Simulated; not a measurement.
# NaF (Fm-3m):As_F, thermodynamic levels from a 54-atom cell

Aim: at which Fermi levels does As_F in NaF (Fm-3m) change its charge? The model is a cell of 54 host atoms with 1 F taken out and 1 As put in.

Method: place-levels on HSE06 runs: charge-transition levels and formation energies with image-charge correction and potential alignment at the atomic sites.

Report form: the programs' logs are mostly left out.

In doubt: the hybrid run may have settled on a false gap or state (in some of the runs), so the values of those runs are not to be relied on.

## (1) Starting point

The cell holds 54 atoms: 27 Na, 26 F and 1 As. Cell: a = 9.816 Å, b = 9.816 Å, c = 9.816 Å, α = 60.0°, β = 60.0°, γ = 60.0°. It derives from NaF (space group Fm-3m). Nearest the centre at fractional (0.500, 0.500, 0.500): As28 at 0.00 Å, Na51 at 2.31 Å, Na47 at 2.31 Å, Na35 at 2.31 Å, Na29 at 2.31 Å, Na45 at 2.31 Å, Na33 at 2.31 Å, F26 at 3.27 Å.

Structure file:

```xyz
54
Lattice="0.0000 6.9412 6.9412 6.9412 0.0000 6.9412 6.9412 6.9412 0.0000" Properties=species:S:1:pos:R:3 pbc="T T T"
Na    0.0000    0.0000    0.0000
F     2.3137    2.3137    2.3137
Na    2.3137    2.3137    0.0000
F     4.6275    4.6275    2.3137
Na    4.6275    4.6275    0.0000
F     6.9412    6.9412    2.3137
Na    2.3137    0.0000    2.3137
F     4.6275    2.3137    4.6275
Na    4.6275    2.3137    2.3137
F     6.9412    4.6275    4.6275
Na    6.9412    4.6275    2.3137
F     9.2550    6.9412    4.6275
Na    4.6275    0.0000    4.6275
F     6.9412    2.3137    6.9412
Na    6.9412    2.3137    4.6275
F     9.2550    4.6275    6.9412
Na    9.2550    4.6275    4.6275
F    11.5687    6.9412    6.9412
Na    0.0000    2.3137    2.3137
F     2.3137    4.6275    4.6275
Na    2.3137    4.6275    2.3137
F     4.6275    6.9412    4.6275
Na    4.6275    6.9412    2.3137
F     6.9412    9.2550    4.6275
Na    2.3137    2.3137    4.6275
F     4.6275    4.6275    6.9412
Na    4.6275    4.6275    4.6275
As    6.9412    6.9412    6.9412
Na    6.9412    6.9412    4.6275
F     9.2550    9.2550    6.9412
Na    4.6275    2.3137    6.9412
F     6.9412    4.6275    9.2550
Na    6.9412    4.6275    6.9412
F     9.2550    6.9412    9.2550
Na    9.2550    6.9412    6.9412
F    11.5687    9.2550    9.2550
Na    0.0000    4.6275    4.6275
F     2.3137    6.9412    6.9412
Na    2.3137    6.9412    4.6275
F     4.6275    9.2550    6.9412
Na    4.6275    9.2550    4.6275
F     6.9412   11.5687    6.9412
Na    2.3137    4.6275    6.9412
F     4.6275    6.9412    9.2550
Na    4.6275    6.9412    6.9412
F     6.9412    9.2550    9.2550
Na    6.9412    9.2550    6.9412
F     9.2550   11.5687    9.2550
Na    4.6275    4.6275    9.2550
F     6.9412    6.9412   11.5687
Na    6.9412    6.9412    9.2550
F     9.2550    9.2550   11.5687
Na    9.2550    9.2550    9.2550
F    11.5687   11.5687   11.5687
```

The host's dielectric constants go in as inputs: 1.90 for the electrons alone, 5.29 with the ions, computed on the host (DFPT, PBEsol).

The cell's shortest repeat is 9.8 Å.

## (2) What was run first

Levels follow from differences of total energies between charge states, each relaxed by itself.

Each atom starts 0.05 Å or so off its site in a random direction: a symmetric start keeps its symmetry, and would miss off-centre moves and Jahn–Teller distortions. Forces are taken at one point at (¼, ¼, ¼). The cell holds 2 electrons more than the neutral one, with a uniform background that keeps it neutral on the whole.

One of the inputs; charge, spin and start change from state to state.

File qm2.relax/input.yaml:

```yaml
crystal:
  lattice:
    - [0.0, 2.31374787, 2.31374787]
    - [2.31374787, 0.0, 2.31374787]
    - [2.31374787, 2.31374787, 0.0]
  atoms:
    - { symbol: Na, position: [0.0, 0.0, 0.0] }
    - { symbol: F, position: [0.5, 0.5, 0.5] }
  supercell: [3, 3, 3]
  defects: [{ substitution: { at: 27, symbol: As } }]
total_charge: -2
basis:
  ecutwfc: 420
  xc_grid: 2
hamiltonian:
  xc: pbesol
kpoints:
  mp_grid: { grid: [1, 1, 1], shift: [0.25, 0.25, 0.25] }
scf:
  occupations: { method: fixed }
  max_iter: 60
output:
  forces: true
  charged_corrections:
    epsilon: 1.9
    static_epsilon: 5.29
    defect_position: [0.5, 0.5, 0.5]
relax:
  f_tol: 0.02
  max_steps: 60
  random_displacement: { amplitude: 0.05, seed: 1990 }
checkpoint:
  write: "../qm2.relax.run"
  compress: false
  write_wavefunctions: true
  write_every: 100000
```

Run with:

```
> dft run input.yaml --threads 32 --pin off --max-ram 131891MiB --backend cuda --events-out ev --progress --plain --runs-dir out
```

Exact exchange opens the gap and lessens the self-interaction that spreads bound carriers; this run is a single point that starts from the saved hybrid relaxation.

The run of this state that the levels use, under HSE06:

File qm2.hybq/input.yaml:

```yaml
crystal:
  checkpoint: "../qm2.hrelax.run"
  host: checkpoint
total_charge: -2
basis:
  ecutwfc: 420
  xc_grid: 2
hamiltonian:
  xc: hse06
kpoints:
  mp_grid: { grid: [1, 1, 1], shift: [0.25, 0.25, 0.25] }
scf:
  occupations: { method: fermi_dirac, width: 0.01 }
  max_iter: 60
output:
  forces: true
  charged_corrections:
    epsilon: 1.9
    static_epsilon: 5.29
    defect_position: [0.5, 0.5, 0.5]
  eigenvalues: true
checkpoint:
  read: "../qm2.hrelax.run"
  write: "../qm2.hybq.run"
  compress: false
  write_wavefunctions: false
  write_every: 100000
```

Relaxations under PBEsol at one point at (¼, ¼, ¼); times on 1 × NVIDIA GB200 with 32 threads of Arm Neoverse V2, shared host:

| charge | moment (μB) | occupations | outcome | steps | largest displacement against the far atoms (Å) | time |
| --- | --- | --- | --- | --- | --- | --- |
| −2 | 0 | fixed | converged | 6 | 0.21 | 3.3 s |
| −1 | 1 | fixed | converged | 7 | 0.25 | 5.4 s |
| 0 | 0 | fixed | not converged | - | - | 1.9 s |
| 0 | 0 | fermi-dirac | converged | 5 | 0.29 | 3.9 s |
| 0 | 2 | fixed | converged | 6 | 0.30 | 5 s |

Relaxations under HSE06 at the zone centre alone; times on 1 × NVIDIA GB200 with 32 threads of Arm Neoverse V2, shared host:

| charge | moment (μB) | occupations | outcome | steps | largest displacement against the far atoms (Å) | time |
| --- | --- | --- | --- | --- | --- | --- |
| −2 | 0 | fixed | converged | 2 | 0.21 | 4.6 s |
| −1 | 1 | fixed | converged | 2 | 0.25 | 8 s |
| 0 | 0 | fermi-dirac | converged | 6 | 0.33 | 27 s |
| 0 | 2 | fixed | converged | 2 | 0.30 | 9.3 s |

Single points under HSE06 at one point at (¼, ¼, ¼); times on 1 × NVIDIA GB200 with 32 threads of Arm Neoverse V2, shared host:

| charge | moment (μB) | occupations | outcome | time |
| --- | --- | --- | --- | --- |
| −2 | 0 | fermi-dirac | converged | 4.1 s |
| −1 | 1 | fermi-dirac | converged | 7.7 s |
| 0 | 0 | fermi-dirac | converged | 9.2 s |
| 0 | 2 | fermi-dirac | converged | 7 s |

Distances (Å) from As28 to the nearest atoms after relaxation with HSE06:

| charge | moment (μB) | 1. | 2. | 3. | 4. | 5. | 6. |
| --- | --- | --- | --- | --- | --- | --- | --- |
| −2 | 0 | Na 2.52 | Na 2.52 | Na 2.52 | Na 2.52 | Na 2.52 | Na 2.52 |
| −1 | 1 | Na 2.56 | Na 2.56 | Na 2.56 | Na 2.56 | Na 2.56 | Na 2.56 |
| 0 | 0 | Na 2.60 | Na 2.60 | Na 2.61 | Na 2.61 | Na 2.61 | Na 2.61 |
| 0 | 2 | Na 2.60 | Na 2.60 | Na 2.60 | Na 2.60 | Na 2.60 | Na 2.60 |

## (3) place-levels, HSE06, the zone centre alone

qm2.hyb/input.yaml, as its differences from qm2.hybq/input.yaml of step 2:

```diff
@@ -10,3 +10,3 @@
 kpoints:
-  mp_grid: { grid: [1, 1, 1], shift: [0.25, 0.25, 0.25] }
+  mp_grid: { grid: [1, 1, 1] }
 scf:
@@ -21,5 +21,6 @@
   eigenvalues: true
+  eigenstates: { localisation: true }
 checkpoint:
   read: "../qm2.hrelax.run"
-  write: "../qm2.hybq.run"
+  write: "../qm2.hyb.run"
   compress: false
```

The job ended after 3.2 s (1 × NVIDIA GB200 with 32 threads of Arm Neoverse V2, shared host; peak memory 1.5 GiB).

File levels.hyb.yaml:

```yaml
host:
  run: host.hyb.run
states: [qm2.hyb.run, qm1_M1.hyb.run, q0.hyb.run, q0_M2.hyb.run]
geometry_from:
  qm2.hyb.run: qm2.hrelax.run
  qm1_M1.hyb.run: qm1_M1.hrelax.run
  q0.hyb.run: q0.hrelax.run
  q0_M2.hyb.run: q0_M2.hrelax.run
chemical_potentials:
  F:
    energy: -805.249335
    dataset: <sha256 of the dataset>
  As:
    energy: -4857.224629
    dataset: <sha256 of the dataset>
```

Run with:

```
> dft place-levels levels.hyb.yaml -- --threads 32 --pin off --max-ram 131891MiB
```

It took 0.21 s on 32 threads.

Under HSE06 the gap is 8.51 eV, (0/−1) 6.66, (−1/−2) 8.46 eV.

## (4) place-levels, HSE06, one point at (¼, ¼, ¼)

A charged cell interacts with its images and the background, and its potential has another zero than the host's. place-levels removes the first by a point-charge model, screened by the static dielectric constant since the ions have relaxed around the charge, and the second by comparing potentials at atoms far from the defect.

The host is a run of the defect-free crystal in the same cutoffs, grids and k-points, so that basis and sampling errors cancel in part in the differences. The host is run in a cell of 2 atoms on a matching mesh. Its band edges are searched through the zone by a band path, so the gap is smaller than, or equal to, that on the mesh. Chemical potentials are energies per atom of F (F2 molecule) and As (grey arsenic (A7)), run with the same functional and cutoff.

File levels.hybq.yaml:

```yaml
host:
  run: host.hybq.run
states: [qm2.hybq.run, qm1_M1.hybq.run, q0.hybq.run, q0_M2.hybq.run]
geometry_from:
  qm2.hybq.run: qm2.hrelax.run
  qm1_M1.hybq.run: qm1_M1.hrelax.run
  q0.hybq.run: q0.hrelax.run
  q0_M2.hybq.run: q0_M2.hrelax.run
chemical_potentials:
  F:
    energy: -805.249335
    dataset: <sha256 of the dataset>
  As:
    energy: -4857.224629
    dataset: <sha256 of the dataset>
```

Run with:

```
> dft place-levels levels.hybq.yaml -- --threads 32 --pin off --max-ram 131891MiB
```

Run time: 0.18 s. Hardware: 32 threads.

Under HSE06 the gap is 8.50 eV, (0/−1) 6.63, (−1/−2) 8.37 eV; the stage before (HSE06, at other k-points) gave a gap of 8.51 eV and levels within 0.08 eV of these.

Levels between the charges placed, in eV above the valence top:

|  | gap (eV) | (0/−1) | (−1/−2) |
| --- | --- | --- | --- |
| HSE06 | 8.50 | 6.63 | 8.37 |

Corrections by state:

| charge | moment (μB) | image terms and alignment (eV) | band filling (eV) | ε used | over the lowest of its charge, as the program ranks them, band filling apart (eV) |
| --- | --- | --- | --- | --- | --- |
| 0 | 2.0 | 0.000 | - | - | 0.000 |
| −1 | 1.0 | 0.106 | - | 5.29 | 0.000 |
| −2 | 0.0 | 1.102 | - | 5.29 | 0.000 |
| 0 | 0.0 | 0.000 | - | - | 1.086 |

From the program's caveats on the states, each cut to its opening words:

- charge 0 (2 μB), −1 (1 μB), −2, 0: its alignment with the host at atomic sites is doubtful: the cell is too small to show whether the defect's potential has decayed: take a larger one
- charge 0 (2 μB), −1 (1 μB), 0: flagged: stability check not made
- charge −1 (1 μB), −2: how wide its charge is, is not read beside other atoms or cores, and a band state would take no correction

Chemical potentials of the elements' reference phases, run alike. Formation energy by charge state (elemental references; gap 8.50 eV):

| charge | at valence top (eV) | at conduction bottom (eV) | correction included (eV) |
| --- | --- | --- | --- |
| 0 | 9.59 | 9.59 | 0.00 |
| −1 | 16.22 | 7.72 | 0.11 |
| −2 | 24.60 | 7.59 | 1.10 |

Fermi level (eV), lowest formation energy (eV) and a bar from the least value:
```
     0.00       9.59 ##############################
     0.77       9.59 ##############################
     1.54       9.59 ##############################
     2.32       9.59 ##############################
     3.09       9.59 ##############################
     3.86       9.59 ##############################
     4.64       9.59 ##############################
     5.41       9.59 ##############################
     6.19       9.59 ##############################
     6.96       9.26 #########################
     7.73       8.49 ##############
     8.50       7.59
```

## (5) Placing the levels, PBE0 form with 0.526 exact exchange

PBE0 form with 0.526 exact exchange on the same structure is run to see how far the result rests on the functional.

qm2.hyb2/input.yaml, as its differences from qm2.hyb/input.yaml of step 3:

```diff
@@ -8,3 +8,3 @@
 hamiltonian:
-  xc: hse06
+  xc: { preset: pbe0, exx: 0.526 }
 kpoints:
@@ -21,6 +21,5 @@
   eigenvalues: true
-  eigenstates: { localisation: true }
 checkpoint:
   read: "../qm2.hrelax.run"
-  write: "../qm2.hyb.run"
+  write: "../qm2.hyb2.run"
   compress: false
```

Wall time 3.6 s (1 × NVIDIA GB200 with 32 threads); peak memory 1.6 GiB.

File levels.hyb2.yaml:

```yaml
host:
  run: host.hyb2.run
states: [qm2.hyb2.run, qm1_M1.hyb2.run, q0.hyb2.run, q0_M2.hyb2.run]
geometry_from:
  qm2.hyb2.run: qm2.hrelax.run
  qm1_M1.hyb2.run: qm1_M1.hrelax.run
  q0.hyb2.run: q0.hrelax.run
  q0_M2.hyb2.run: q0_M2.hrelax.run
```

Run with:

```
> dft place-levels levels.hyb2.yaml -- --threads 32 --pin off --max-ram 131891MiB
```

Run time: 0.2 s. Hardware: 32 threads.

Under PBE0 form with 0.526 exact exchange the gap is 12.63 eV, (0/−1) 9.35, (−1/−2) 11.24 eV; the stage before (HSE06, at other k-points) gave a gap of 8.50 eV and levels within 2.87 eV of these.

## (6) The ladder

Levels between neighbouring charges, in eV above each run's own valence top:

|  | gap (eV) | (0/−1) | (−1/−2) | GPU time a state at this stage (restarts are quicker than cold starts) |
| --- | --- | --- | --- | --- |
| HSE06, zone centre alone | 8.51 | 6.66 | 8.46 | 5.6 s |
| HSE06, (¼, ¼, ¼) | 8.50 | 6.63 | 8.37 | 7 s |
| PBE0 form with 0.526 exact exchange on HSE06 structures, zone centre alone | 12.63 | 9.35 | 11.24 | 4.9 s |

## (7) Results

```json
{"gap of the host": "8.50 eV (HSE06)", "level (0/minus 1)": "6.63 eV above the valence top", "level (minus 1/minus 2)": "8.37 eV above the valence top", "lowest of the charges placed, just above the valence top (0.02 eV)": "0", "lowest of the charges placed, just below the conduction bottom (0.02 eV)": "−2", "lowest formation energy at mid-gap of the charges run, elemental references": "9.59 eV"}
```

What this shows: Of the charges placed (−2, −1 and 0), the lowest changes at 6.63 eV (0/−1) and 8.37 eV (−1/−2) above the valence top, in a gap of 8.50 eV. (−1/−2) lies nearer to a band edge than the share of the finite-size correction in it (1.00 eV), and that correction holds for a localised charge alone. (−1/−2) lies 0.13 eV from a band edge, less than the doubt on such levels. Charges above 0 and below −2 were not placed, so these runs say nothing of levels that involve them. States placed: 0 at 2 μB and 0 μB; −1 at 1 μB; −2 at 0 μB. Other spin states or structures, where not listed, weren't placed. Under HSE06, the change of sampling (the zone centre alone against one point at (¼, ¼, ¼)) moves a level by 0.08 eV, which is the scale of doubt on levels at the coarser sampling. As is taken at its element; compounds, which aren't counted here, bound the chemical potentials and would shift these formation energies. The program doubts the alignment of potentials for at least one state, a sign that the cell is small. Limits: one k-point off the zone centre stands for the whole zone; where a gas molecule sets a chemical potential or the host's formation energy, its binding is uncorrected; force components of up to 0.23 eV/Å remain in a run at the final settings.

[Logs are printed without paths, hosts, clocks, repeated set-up lines and the standing remarks that a program may print on its own settings, such as how far it seeks lower states.]

[Hosts, paths, dates, database ids (printed as entryN), source tags and the programs' standing remarks are cut or masked in the printed files.]

[Where a table of states has a column of steps, it counts the stored structures, which are thinned; the runs took as many ionic steps or more.]

[A defect's name tells the site on which it was built; relaxed atoms can leave that site.]

[For some hosts the program warned that the k-mesh of the response run may be too coarse for force constants and the static dielectric constant; such warnings are not shown here.]
